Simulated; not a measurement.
# CaO (Lime, Fm-3m): largest Born charge in size, a third of the trace against volume, fitted and tested on a withheld row

System: CaO (Lime, Fm-3m), 1 O and 1 Ca in the cell. From the study “Phonons of CaO (Lime, Fm-3m) against volume”.

Method: DFT LDA, scalar-relativistic, plane waves, PAW; PAW set soft_1. Settings shared by all rows: cutoff 420 eV, 8×8×8 k-mesh. The PAW files were made for PBE; the program adapts parts of them to the functional of the run, but their partial waves stay those of PBE, an approximation that was not tested in this session. Only the zone centre was solved, so an instability at another wavevector cannot show here.

Each row is one cell with its response, relaxed at fixed volume as far as symmetry leaves anything free; energies are extrapolated to zero smearing, and E0 is that at rest; shape and atoms are relaxed in each cell where symmetry leaves them free.

Results; the value marked ? is withheld:

```csv
volume (Å³/atom),"largest Born charge in size, a third of the trace (e)"
11.735,2.4291
11.996,2.4159
12.257,2.4043
12.517,2.3935
12.778,2.3834
12.909,?
13.039,2.3748
13.3,2.3666
13.561,2.3593
13.821,2.3530
```

Fit the rows given and predict the largest Born charge in size, a third of the trace at volume = 12.909 Å³/atom.

**Law.** No simple law fixes how Z* follows the volume; over a few percent its logarithm is smooth, so a cubic in u = ln(V/12.909) is fitted. In symbols, ln Z* = c0 + c1 u + c2 u² + c3 u³, with largest Born charge in size, a third of the trace in e.

**Fit.** Least squares on 9 rows gives c0 = 0.86669, c1 = -0.185679, c2 = 0.353002 and c3 = 0.134003.

```csv
volume (Å³/atom),ln Z*,computed,fit,computed − fit
11.735,0.8875,2.4291,2.42902,0.00008
11.996,0.8821,2.4159,2.41610,-0.00020
12.257,0.8773,2.4043,2.40426,0.00004
12.517,0.8728,2.3935,2.39348,0.00002
12.778,0.8685,2.3834,2.38362,-0.00022
13.039,0.8649,2.3748,2.37469,0.00011
13.3,0.8615,2.3666,2.36663,-0.00003
13.561,0.8584,2.3593,2.35942,-0.00012
13.821,0.8557,2.3530,2.35303,-0.00003
```

At u = 0 the slope d ln Z* / d ln V is -0.186, so Z* falls as the cell expands.

**Prediction.** At volume = 12.909 Å³/atom, the fit gives ln Z* = 0.8667, so the law predicts 2.37902 e. The computed value is 2.3790 e, within one unit of its last digit of the prediction. The row lies between fitted rows, so this is an interpolation.

Measured cost of this study's runs, whether or not they are used above (LDA, CaO, 2 atoms, k-mesh 8×8×8, cutoff 420 eV), all on 4 threads of AMD EPYC 9B45 (Zen 5), shared host:

| run | runs | wall time |
| --- | --- | --- |
| cell relaxation | 2 | 0.27 to 0.8 s each |
| DFPT phonons and Raman tensors | 1 | 7.3 s |
| SCF | 9 | 0.17 to 0.19 s each |
| DFPT phonons | 9 | 1 to 2.6 s each |

[Logs are printed without paths, hosts, clocks, repeated set-up lines and the standing remarks that a program may print on its own settings, such as how far it seeks lower states.]

[Hosts, paths, dates, database ids (printed as entryN), source tags and the programs' standing remarks are cut or masked in the printed files.]
